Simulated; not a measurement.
**Tc of PW (Pnma) from its phonons**

The structure is orthorhombic, space group Pnma (No. 62). The conventional cell has a = 5.688 Å, b = 3.227 Å, c = 6.223 Å, α = 90.00°, β = 90.00°, γ = 90.00°. Nearest to P lie 6 W at 2.46 to 2.53 Å and 2 P at 2.74 Å. Nearest to W lie 6 P at 2.46 to 2.53 Å. Farther neighbours are not listed.

```
P W
1.0
     5.68784    0.00000    0.00000
     0.00000    3.22664    0.00000
     0.00000    0.00000    6.22280
P W
4 4
Cartesian
  4.6543 2.4200 3.5154
  1.0335 0.8067 2.7074
  3.8774 0.8067 0.4040
  1.8104 2.4200 5.8188
  -0.0756 2.4200 1.1701
  0.0756 0.8067 5.0527
  2.9195 0.8067 4.2815
  2.7684 2.4200 1.9413
```

| Quantity | Value |
| --- | --- |
| method | DFT PBEsol, scalar-relativistic, plane waves, PAW; PAW set soft_1 |
| program | unnamed code |
| settings of one run | cutoff 420 eV, 4×8×4 k-mesh, Methfessel-Paxton occupations, smearing width 0.2 eV, 12×16×8 scattering mesh, 2×2×1 q-mesh, PAW set soft 1 |
| cost | 7 runs, 14 min in all on 8 threads of Arm Neoverse V1, shared host (the runs of this entry) |
| notes | The program’s warnings: eigensolver not converged. The q mesh has one point along an axis, so branches along it are rough. The resistivity is not converged: the component that moves most changes by 15 % between the two finest meshes at 300 K. No spin–orbit coupling, which matters for W. By the run’s own test λ is not converged in the fine mesh: it moves by 2 % between the two finest, and by up to 16 % in the other runs. The run’s transport test calls it not converged in the mesh; ρ(300 K) moves by 15 % in the component that moves most. These meshes are coarse. μ* is a typed number, phonons are harmonic, and spin fluctuations are left out; at μ* = 0.13 McMillan’s formula turns 1 % in λ into about 6.7 % in Tc. |
| meshes | q 2×2×1, k 4×8×4, scattering 12×16×8 |
| coupling constant λ | 0.430 |
| log mean phonon energy ħω_log | 19.4 meV |
| Allen–Dynes Tc at μ* = 0.1 | 1.42 K |
| Allen–Dynes Tc at μ* = 0.13 | 0.704 K |
| anisotropic Eliashberg Tc at μ* = 0.1 | 1.34 K |
| anisotropic Eliashberg Tc at μ* = 0.13 | 0.665 K |

In the last run (PBEsol, q 2×2×1, k 4×8×4, scattering 12×16×8), with λ = 0.43 and ħω_log = 19.4 meV, Tc at μ* = 0.13 is 0.69 K by McMillan's formula, 0.70 K by Allen and Dynes's and 0.67 K by the anisotropic Eliashberg equations. Allen and Dynes's formula meets the measured 0.84 K at μ* near 0.12.

[Logs are printed without paths, hosts, clocks, repeated set-up lines and the standing remarks that a program may print on its own settings, such as how far it seeks lower states.]

[Hosts, paths, dates, database ids (printed as entryN), source tags and the programs' standing remarks are cut or masked in the printed files.]
